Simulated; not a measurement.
# Bilayer T-MnBr2: surface electronic structure, part 2 of 3

Wanted: the bands by layer, the work function or ionisation potential, and valence spectra of bilayer T-MnBr2.

DFT, r2SCAN, plane-wave PAW, default files, scalar-relativistic.

So far, gap on the k-mesh (eV): step 2 (the crystal that the slab is cut from) 2.60.

**3. Relaxation**

System of this step: MnBr2. The cell holds 6 atoms: 4 Br and 2 Mn. Its edges and angles: a = 3.875 Å, b = 3.875 Å, c = 24.612 Å, α = 90.0°, β = 90.0°, γ = 120.0°. It derives from MnBr2. How the cell was made: sheets cut from a layered crystal; 2 sheets. Regions: L1, 1 atom (1 Br); L2, 1 atom (1 Mn); L3, 1 atom (1 Br); rest, 3 atoms (2 Br and 1 Mn). Vacuum lies along c.

Levels and vacuum steps follow bond lengths, so the atoms are relaxed first. A dispersion term is on, which sets the spacing of the sheets.

The input, input.yaml:

```yaml
crystal:
  lattice:
    - [3.874500465, 0.0, 0.0]
    - [-1.937250233, 3.35541583, 0.0]
    - [0.0, 0.0, 24.6119806511]
  atoms:
    - { symbol: Br, position: [0.0, 0.0, 0.69527036] }
    - { symbol: Mn, position: [0.333333333, 0.666666667, 0.634146114], spin: 4.0 }
    - { symbol: Br, position: [0.666666667, 0.333333333, 0.573021869] }
    - { symbol: Br, position: [0.333333333, 0.666666667, 0.426978131] }
    - { symbol: Mn, position: [0.666666667, 0.333333333, 0.365853886], spin: 4.0 }
    - { symbol: Br, position: [0.0, 0.0, 0.30472964] }
magnetization:
  spin_polarized: true
kpoints:
  mp_grid: { grid: [6, 6, 1] }
scf:
  occupations: { method: fermi_dirac, width: 0.02 }
  n_extra_bands: 8
hamiltonian:
  xc: r2scan
  pseudopotentials: { kind: paw }
  dispersion: d3bj
output:
  forces: true
  write_potential: true
  volumetric_format: []
relax:
  f_tol: 0.03
  max_steps: 45
  cell: { fix: [c, alpha, beta] }
```

Started as:

```
$ dft run input.yaml --threads 4 --pin off --max-ram 12288MiB --backend cpu --events-out ev --progress --plain --runs-dir out
```

Numbers of over 12 decimals in the logs are rounded to 6 here.

What it wrote:

```text
Warning: the band count 37 (scf.n_extra_bands) hosts the net moment |M| = 8.0000 μB (N_el = 58) but caps the reachable moment at 2·n_bands − N_el = 16.0000 μB, below the 40 bands that the automatic rule leaves for it — a moment growing past the seed, or the majority channel's smearing tail, pins there with fewer empty majority states than that count leaves; raise or omit scf.n_extra_bands unless the cap is intended
Warning: the engine holds no damping parameters fitted to this dispersion correction and functional, so the run takes those fitted to r2scan beside the three-body term, which d3bj leaves out (hamiltonian.dispersion, under Limitations)
[...]
Crystal: 6 atoms, lattice volume = 319.970 Å³
Basis set: ecut = 500 eV, 8063 PW (Γ), exchange–correlation on 120×120×720 points (64 copies of the dense FFT grid, shifted against one another)
Bands: 37, of which v1, the nominal top of the filled ones, is band 29 counted from 1 (28 counted from 0)
Symmetry: 12 space group operations
[...]
k-points: 7 of 36
[...]
Starting moments: Σ|m| = 8 μB on 2 of 6 sites
[...]
iter 1 solved again at ethr=2.05e-3 eV; its pass at ethr=3.10e-3 eV (dr2=1.19e0 eV) is discarded
[...]
SCF iter  13: F=-18987.438404 eV  HF=-18987.438404 eV  |F-HF|=1.49e-8  |Δ(HF+E_count)|=   3.64e-8  Δρ=1.02e-6 (↑1.02e-6 ↓9.83e-7)  dr2=1.48e-8  dr2_τ=2.75e-10  dr2_m=4.87e-10  M=10.000 μB ∫|m|=10.005 μB  ethr=6.74e-11  ⟨swp⟩=6.9  Hψ=3463  notcnv=0
SCF 1 converged in 13 iterations: F = -18987.438404 eV  dr2 = 1.48e-8
[...]
relax step   1: F+E_penalty+E_count = -18987.43840407 eV  Δ(F+E_penalty+E_count) = +0.000e0 eV  max|allowed force component| = 2.822e-2 eV/Å  Δτ_max = 0.0000 Å  P = -0.307 GPa  Ω = 319.970 Å³  fix = [c, alpha, beta]  reactions: c -0.202 GPa  (13 SCF iters, dr2 threshold 1.00e-7 eV, accepted)
Crystal: 6 atoms, lattice volume = 313.040 Å³
Basis set: ecut = 500 eV, 7835 PW (Γ), exchange–correlation on 120×120×720 points (64 copies of the dense FFT grid, shifted against one another)
[...]
Starting moments: Σ|m| = 8 μB on 2 of 6 sites; this step starts from the density that it was given
[...]
SCF iter  10: F=-18987.454004 eV  HF=-18987.454004 eV  |F-HF|=2.67e-8  |Δ(HF+E_count)|=   3.59e-7  Δρ=2.30e-6 (↑2.30e-6 ↓2.17e-6)  dr2=6.62e-8  dr2_τ=6.62e-10  dr2_m=6.93e-10  M=10.000 μB ∫|m|=10.005 μB  ethr=5.55e-10  ⟨swp⟩=7.8  Hψ=3847  notcnv=0
SCF 2 converged in 10 iterations: F = -18987.454004 eV  dr2 = 6.62e-8
relax step   2: F+E_penalty+E_count = -18987.45400375 eV  Δ(F+E_penalty+E_count) = -1.560e-2 eV  max|allowed force component| = 1.204e-1 eV/Å  Δτ_max = 0.1948 Å  P = -0.102 GPa  Ω = 313.040 Å³  energy of the carried Pulay correction = +1.099e-3 eV  fix = [c, alpha, beta]  reactions: c -0.244 GPa  (10 SCF iters, dr2 threshold 3.22e-7 eV, accepted)
Crystal: 6 atoms, lattice volume = 312.291 Å³
[...]
SCF iter   8: F=-18987.448818 eV  HF=-18987.448818 eV  |F-HF|=1.02e-7  |Δ(HF+E_count)|=   1.40e-6  Δρ=5.18e-6 (↑3.92e-6 ↓5.18e-6)  dr2=1.60e-7  dr2_τ=4.03e-9  dr2_m=5.81e-9  M=10.000 μB ∫|m|=10.004 μB  ethr=1.00e-9  ⟨swp⟩=7.8  Hψ=3834  notcnv=0
SCF 3 converged in 8 iterations: F = -18987.448818 eV  dr2 = 1.60e-7
relax step   3: F+E_penalty+E_count = -18987.44881764 eV  Δ(F+E_penalty+E_count) = +5.186e-3 eV  max|allowed force component| = 1.792e-1 eV/Å  Δτ_max = 0.0573 Å  P = +0.430 GPa  Ω = 312.291 Å³  energy of the carried Pulay correction = +1.220e-3 eV  fix = [c, alpha, beta]  (8 SCF iters, dr2 threshold 6.00e-7 eV, rejected (line search))
[...]
relax step   4: F+E_penalty+E_count = -18987.45759927 eV  Δ(F+E_penalty+E_count) = -3.596e-3 eV  max|allowed force component| = 1.049e-2 eV/Å  Δτ_max = 0.0276 Å  P = +0.014 GPa  Ω = 314.144 Å³  energy of the carried Pulay correction = +9.227e-4 eV  fix = [c, alpha, beta]  reactions: c -0.020 GPa  (13 SCF iters, accepted)
[...]
SCF iter  12: F=-18987.456714 eV  HF=-18987.456714 eV  |F-HF|=1.09e-11  |Δ(HF+E_count)|=  1.82e-11  Δρ=2.06e-8 (↑1.19e-8 ↓2.06e-8)  dr2=3.37e-12  dr2_τ=5.46e-14  dr2_m=1.12e-13  M=10.000 μB ∫|m|=10.004 μB  ethr=1.00e-12  ⟨swp⟩=5.2  Hψ=2432  notcnv=0
SCF 5 converged in 12 iterations: F = -18987.456714 eV  dr2 = 3.37e-12
relax step   5: F+E_penalty+E_count = -18987.45671369 eV  Δ(F+E_penalty+E_count) = +8.856e-4 eV  max|allowed force component| = 1.056e-2 eV/Å  Δτ_max = 0.0000 Å  P = +0.012 GPa  Ω = 314.144 Å³  fix = [c, alpha, beta]  reactions: c -0.021 GPa  stress off target by 2.90e-2 GPa on what of the cell is left free  SCF on the basis re-selected at this cell (its energy is not comparable with the rows above)  (12 SCF iters)
basis re-selected at this cell: Δ(F+E_penalty+E_count) = +8.856e-4 eV, ΔP = -0.002 GPa vs the last step (what re-selecting the basis moved, of the pressure what is left beyond the Pulay correction that the steps carried, after the strain that the cell walked since its last selection, with what the two solves' SCF thresholds leave and, on support functions, any second-order correction that the steps lacked; it is no m [...]
WARN: The output density's exchange-correlation potential varies sharply where the density is thin. Do not read a vacuum level from v_tot or v_xc, or from such a field of the output density. On a cell that repeats whose density bears no net charge and no dipole along the vacuum's axis use v_es (v_loc + v_h of the components); under efield.dipole_correction with no amplitude use v_es + v_field, which holds any externa [...]
an SCF from antiferromagnetic starting moments (0.00, -4.57, 0.00, 0.00, 4.57, 0.00 Bohr magnetons, atom by atom) was not made, so that it is not known whether that order lies lower: the deck asks for what bars it, or types moments that do (magnetization.spin_polarized, in the input reference, names some of the keys), or the run goes by scf.lower_state_search: light, the default, which as a rule tries one only behind [...]
SCF converged after 12 iterations
Stability not checked: this state was not tested for a lower state beside it, because the mixer in use, unlike msr1, does not test its closes by its own steps (another_mixer; see scf.mixing.algorithm and scf.lower_state_search)
Magnetization: 10.0000 μB (34.0000 up, 24.0000 down)
Absolute magnetization: 10.0031 μB (∫|ρ↑−ρ↓|, with the PAW one-centre terms)
[...]
Per-site moments (μB) at R_I (Å): [(0.090178, 1.108109), (4.513143, 1.107336), (0.090796, 1.107336), (0.090796, 1.107336), (4.513143, 1.107336), (0.090178, 1.108109)]
Free energy (F): -18987.456714 eV
[...]
Internal energy: -18987.456714 eV  (E = F + TS)
E sigma→0 (E₀):  -18987.456714 eV
Fermi energy:    0.370820 eV
[...]
--- Forces (eV/Å), atoms counted from 1 ---
  atom   1  Br    -0.00000000     0.00000000    -0.00438263
  atom   2  Mn    -0.00000000     0.00000000    -0.00378020
  atom   3  Br     0.00000000     0.00000000     0.01056288
  atom   4  Br    -0.00000000    -0.00000000    -0.01056288
  atom   5  Mn     0.00000000    -0.00000000     0.00378020
  atom   6  Br     0.00000000     0.00000000     0.00438263
  max |Σ_I F_I| component: 6.48e-17 eV/Å
--- Stress (GPa, compression-positive) ---
        0.028983      -0.000000      -0.000000
        0.000000       0.028983       0.000000
       -0.000000       0.000000      -0.021158
  P = ⅓ Tr σ = 0.0123 GPa (0.123 kbar)
--- Band table (eV; the first three rows and the last of 14) ---
  k-point 0 ↑: bands = [... 25 lower, -2.4208, -2.3080, -2.3080, -2.2543, -2.2543, -0.9383, -0.9383, -0.8979, ... 4 higher]
  k-point 1 ↑: bands = [... 25 lower, -2.6010, -2.5150, -2.3840, -2.3236, -2.3203, -1.5242, -1.3742, -1.0488, ... 4 higher]
  k-point 2 ↑: bands = [... 25 lower, -3.2254, -2.8262, -2.7800, -2.7258, -2.6720, -1.5652, -1.2481, -1.1167, ... 4 higher]
  k-point 6 ↓: bands = [... 25 lower, 2.3683, 2.5287, 2.5396, 2.5396, 2.5425, 3.0281, 3.1129, 3.1129, ... 4 higher]
--- Relaxed structure (4 steps of the walk, 3 accepted, 1 SCFs on fresh bases) ---
  F+E_penalty+E_count = -18987.45671369 eV   max|allowed force component| = 1.056e-2 eV/Å   (the final SCF, on the basis selected at the relaxed cell)
  cell:  # Å, volume = 314.1438 Å³
    - [3.839067, 2.8603511432580435e-10, 0]
    - [-1.919533, 3.324729, 0]
    - [0, 0, 24.6119806511]
  atoms:
    - { symbol: Br, position: [1.586683085940192e-18, 3.1733661718803856e-18, 0.689425] }
    - { symbol: Mn, position: [0.333333, 0.666667, 0.627758] }
    - { symbol: Br, position: [0.666667, 0.333333, 0.566227] }
    - { symbol: Br, position: [0.333333, 0.666667, 0.433773] }
    - { symbol: Mn, position: [0.666667, 0.333333, 0.372242] }
    - { symbol: Br, position: [-1.586683085940192e-18, -3.1733661718803856e-18, 0.310575] }
```

It took 37 s on 4 threads of Intel Xeon Platinum 8488C (Sapphire Rapids), shared host; peak memory 1.5 GiB.

Relaxation path:

| step | energy less that of the first step (eV) | largest force component (eV/Å) | pressure (GPa) | volume (Å³) |
| --- | --- | --- | --- | --- |
| 1 | 0.0000 | 0.0282 | -0.31 | 319.97 |
| 2 | -0.0156 | 0.1204 | -0.10 | 313.04 |
| 3 | -0.0104 | 0.1792 | 0.43 | 312.29 |
| 4 | -0.0192 | 0.0105 | 0.01 | 314.14 |
| 5* | -0.0183 | 0.0106 | 0.01 | 314.14 |

Relaxation steps marked * repeat the geometry before them on a plane-wave basis chosen anew for their cell, so energy and pressure can jump there. Relaxation step 3 was tried and not accepted.

Forces are held to the 12 operations that the run works with; a distortion that breaks them can't arise in this run.

| cell as run | before | after | change |
| --- | --- | --- | --- |
| a (Å) | 3.875 | 3.839 | -0.9 % |
| b (Å) | 3.875 | 3.839 | -0.9 % |

The atoms that moved most (Å, along periodic axes as changes of fractional coordinates times the final cell, across vacuum about the mean position):

| atom | dx | dy | dz | length |
| --- | --- | --- | --- | --- |
| Br4 | 0.000 | 0.000 | 0.167 | 0.167 |
| Br3 | 0.000 | 0.000 | -0.167 | 0.167 |
| Mn2 | 0.000 | 0.000 | -0.157 | 0.157 |
| Mn5 | 0.000 | 0.000 | 0.157 | 0.157 |
| Br1 | 0.000 | 0.000 | -0.144 | 0.144 |
| Br6 | 0.000 | 0.000 | 0.144 | 0.144 |

Final coordinates:

```xyz
6
Lattice="3.8391 0.0000 0.0000 -1.9195 3.3247 0.0000 0.0000 0.0000 24.6120" Properties=species:S:1:pos:R:3
Br    0.0000    0.0000   16.9681
Mn    0.0000    2.2165   15.4504
Br    1.9195    1.1082   13.9360
Br    0.0000    2.2165   10.6760
Mn    1.9195    1.1082    9.1616
Br    0.0000    0.0000    7.6439
```

Numbers from this step:

```
free energy                                                         : -18987.4567 eV
Fermi energy                                                        : 0.3708 eV
magnetization                                                       : 10.00 μB
absolute magnetization                                              : 10.00 μB
site moments                                                        : 0.09018, 4.513, 0.09080, 0.09080, 4.513, 0.09018 μB
pressure                                                            : 0.01227 GPa
gap on the k-mesh                                                   : 2.543 eV
ionisation potential, upper face                                    : 6.466 eV
upper vacuum level less the lowest empty level (Kohn–Sham affinity) : 3.923 eV
ionisation potential, lower face                                    : 6.466 eV
```

The relaxation ends with a largest force component of 0.011 eV/Å.

**4. Layer-resolved bands, DOS and potential**

The main run: bands along the zone's path, each state's share in the top and middle regions, the DOS and the planar potential.

The input, input.yaml:

```yaml
crystal:
  lattice:
    - [3.8390667655, 3.0e-10, 0.0]
    - [-1.919533383, 3.3247293456, 0.0]
    - [0.0, 0.0, 24.6119806511]
  atoms:
    - { symbol: Br, position: [0.0, 0.0, 0.6894251381] }
    - { symbol: Mn, position: [0.3333333333, 0.6666666667, 0.6277584835], spin: 4.0 }
    - { symbol: Br, position: [0.6666666667, 0.3333333333, 0.5662267429] }
    - { symbol: Br, position: [0.3333333333, 0.6666666667, 0.4337732571] }
    - { symbol: Mn, position: [0.6666666667, 0.3333333333, 0.3722415165], spin: 4.0 }
    - { symbol: Br, position: [0.0, 0.0, 0.3105748619] }
magnetization:
  spin_polarized: true
kpoints:
  mp_grid: { grid: [12, 12, 1] }
scf:
  occupations: { method: fermi_dirac, width: 0.02 }
  n_extra_bands: 10
hamiltonian:
  xc: r2scan
  pseudopotentials: { kind: paw }
output:
  forces: true
  write_potential: true
  volumetric_format: []
  efg: { contact_densities: true }
  dos:
    projected: true
    de: 0.05
    e_range: [-30, 12]
    method: { smearing: { sigma: 0.12, scheme: gaussian } }
  eigenstates:
    kpoints:
      - [0.33333333, 0.33333333, 0.0]
      - [0.31666667, 0.31666667, 0.0]
      - [0.3, 0.3, 0.0]
      - [0.28333333, 0.28333333, 0.0]
      - [0.26666667, 0.26666667, 0.0]
      - [0.25, 0.25, 0.0]
      # [... 40 more points ...]
      - [0.36666667, 0.26666667, 0.0]
      - [0.35, 0.3, 0.0]
    e_range: [-8.0, 6.0]
    unfold:
      supercell_matrix: [[1, 0, 0], [0, 1, 0], [0, 0, 1]]
      layers:
        axis: 3
        edges: [0.148052, 0.403007, 0.407567, 0.592433, 0.596992, 0.851947]
```

What it wrote:

```text
[...]
Crystal: 6 atoms, lattice volume = 314.144 Å³
Basis set: ecut = 500 eV, 7871 PW (Γ), exchange–correlation on 120×120×720 points (64 copies of the dense FFT grid, shifted against one another)
Bands: 39, of which v1, the nominal top of the filled ones, is band 29 counted from 1 (28 counted from 0)
Symmetry: 12 space group operations
[...]
k-points: 19 of 144
[...]
Starting moments: Σ|m| = 8 μB on 2 of 6 sites
[...]
SCF iter  13: F=-18986.809094 eV  HF=-18986.809094 eV  |F-HF|=1.48e-8  |Δ(HF+E_count)|=   2.99e-8  Δρ=6.82e-7 (↑5.78e-7 ↓6.82e-7)  dr2=5.20e-9  dr2_τ=1.09e-10  dr2_m=5.73e-11  M=10.000 μB ∫|m|=10.004 μB  ethr=4.07e-11  ⟨swp⟩=13.2  Hψ=10720  notcnv=0
SCF 1 converged in 13 iterations: F = -18986.809094 eV  dr2 = 5.20e-9
[...]
NSCF: frozen V_eff on 48 k-points
SCF converged after 13 iterations
Magnetization: 10.0000 μB (34.0000 up, 24.0000 down)
Absolute magnetization: 10.0031 μB (∫|ρ↑−ρ↓|, with the PAW one-centre terms)
[...]
Per-site moments (μB) at R_I (Å): [(0.090167, 1.108109), (4.513100, 1.107336), (0.090783, 1.107336), (0.090783, 1.107336), (4.513100, 1.107336), (0.090167, 1.108109)]
Free energy (F): -18986.809094 eV
[...]
Internal energy: -18986.809094 eV  (E = F + TS)
E sigma→0 (E₀):  -18986.809094 eV
Fermi energy:    0.371882 eV
[...]
--- Forces (eV/Å), atoms counted from 1 ---
  atom   1  Br    -0.00000000     0.00000000     0.02199033
  atom   2  Mn    -0.00000000     0.00000000     0.01868123
  atom   3  Br     0.00000000    -0.00000000     0.02343706
  atom   4  Br    -0.00000000     0.00000000    -0.02343706
  atom   5  Mn     0.00000000    -0.00000000    -0.01868123
  atom   6  Br     0.00000000     0.00000000    -0.02199033
  max |Σ_I F_I| component: 2.80e-17 eV/Å
[...]
atom   1  Br V_zz =    -2.691154   η = 0.0000   by run symmetry: allowed
[...]
atom   2  Mn V_zz =    +0.235875   η = 0.0000   by run symmetry: allowed
[...]
atom   3  Br V_zz =    -2.963037   η = 0.0000   by run symmetry: allowed
[...]
atom   4  Br V_zz =    -2.963037   η = 0.0000   by run symmetry: allowed
[...]
atom   5  Mn V_zz =    +0.235875   η = 0.0000   by run symmetry: allowed
[...]
atom   6  Br V_zz =    -2.691154   η = 0.0000   by run symmetry: allowed
[...]
--- Band table (eV; the first three rows and the last of 38) ---
  k-point 0 ↑: bands = [... 25 lower, -2.4211, -2.3083, -2.3083, -2.2546, -2.2546, -0.9385, -0.9385, -0.8982, ... 6 higher]
  k-point 1 ↑: bands = [... 25 lower, -2.5160, -2.3653, -2.3197, -2.2633, -2.2438, -1.1217, -1.0950, -0.9751, ... 6 higher]
  k-point 2 ↑: bands = [... 25 lower, -2.6012, -2.5152, -2.3843, -2.3239, -2.3205, -1.5244, -1.3744, -1.0490, ... 6 higher]
  k-point 18 ↓: bands = [... 25 lower, 2.3683, 2.5287, 2.5396, 2.5396, 2.5425, 3.0280, 3.1129, 3.1129, ... 6 higher]
```

Elapsed: 36 s, on 4 threads; peak memory 1.7 GiB.

Numbers from this step:

```
free energy                                    : -18986.8091 eV
Fermi energy                                   : 0.3719 eV
site moments                                   : 0.09017, 4.513, 0.09078, 0.09078, 4.513, 0.09017 μB
share of occupied states in no projected shell : 0.0069 of the occupied states in the window
```

A(k,E), total, spin up over k along the path and E. Zero: valence-band maximum.

Ten even steps from '0' (0.0 eV⁻¹) to '9' (12.3 eV⁻¹), each cell a mean:
```
000001223111011111111000011000
000000000210001211111122110000
222222220012221001100000000122
000000001110001121012111121000
000000000011111000000011100000
000000000000100000000000000000
000000000000000000000000000000
000000000000000000000000000000
000000000000000000000000000000
000000000000000000000000000000
000000000000000000000000000000
001111112244544322223333321100
443333332200000222221111123344
000000113445654432000000000000
544444564333333345654432234445
333544333575557545466789964333
553224444100000122111100134345
236654334554445544454455544542
665444433211111134443222222356
000000000011111100001222222200
000000000000000000000000000000
000000000000000000000000000000
```
Columns: k along the path (Å⁻¹) from 0 to 2.58; rows upwards: E (eV) from -6.43 to 6.97.

A(k,E), total, spin dn over k along the path and E. Zero: valence-band maximum.

Ten even steps from '_' (0.0 eV⁻¹) to '@' (9.5 eV⁻¹), each cell a mean:
```
............::::::----......::==::--++----::::::::::..::::..
________________::....------::..::..__....::::::::....______
__________________..............____________......__________
____________________..........______________________________
====------::....__....--==--::......::==++++**++++++========
%%##****####%%%%%%**==--::--==++##%%@@%%**********########%%
----++******++**##%%@@@@%%@@%%%%##++--....________::--------
______________________________________::::------::..________
____________________________________________________________
____________________________________________________________
____________________________________________________________
____________________________________________________________
____________________________________________________________
______________..--==++##%%##**====::..______________________
::--------++++++++++++++**++++**++++********++==----::::::::
--==++****++++++++====--..::--====++====++**%%%%@@@@##**==--
----------------::______________::----......________::==----
@@**==========--..................::--++----------::----++@@
__..::::..______..................____..----------------::__
____________________________________________________________
____________________________________________________________
____________________________________________________________
```
Columns: k along the path (Å⁻¹) from 0 to 2.58; rows upwards: E (eV) from -6.43 to 6.97.

A(k,E), top over k along the path and E. Zero: valence-band maximum.

Ten even steps from '0' (0.0 eV⁻¹) to '9' (7.3 eV⁻¹), each cell a mean:
```
000111222110001112222111111100
000000001111111211011222110000
111111110012221000000000000111
000000000111001110011100011000
222221100012322100123344432222
444444454422122345554444444444
223333334455555543210000011222
000000000000000000011111100000
000000000000000000000000000000
000000000000000000000000000000
000000000000000000000000000000
000000011122322111111112211000
332222221100000111111100112222
000000113345554432100000000000
444445554444444445665543334444
445655444565456555566799986544
443233443100000122211100023344
545554333443334433454444444545
333332222111111122233222222233
000000000000000000000111111100
000000000000000000000000000000
000000000000000000000000000000
```
Columns: k along the path (Å⁻¹) from 0 to 2.58; rows upwards: E (eV) from -6.43 to 6.97.

(Continued in part 3 of 3.)

[Logs are printed without paths, hosts, clocks, repeated set-up lines and the standing remarks that a program may print on its own settings, such as how far it seeks lower states.]

[Hosts, paths, dates, database ids (printed as entryN), source tags and the programs' standing remarks are cut or masked in the printed files.]

[Maps of the electrostatic potential energy from the program leave out the sawtooth potential of an applied field or a dipole correction, so their vacuum need not be flat; work functions include it.]
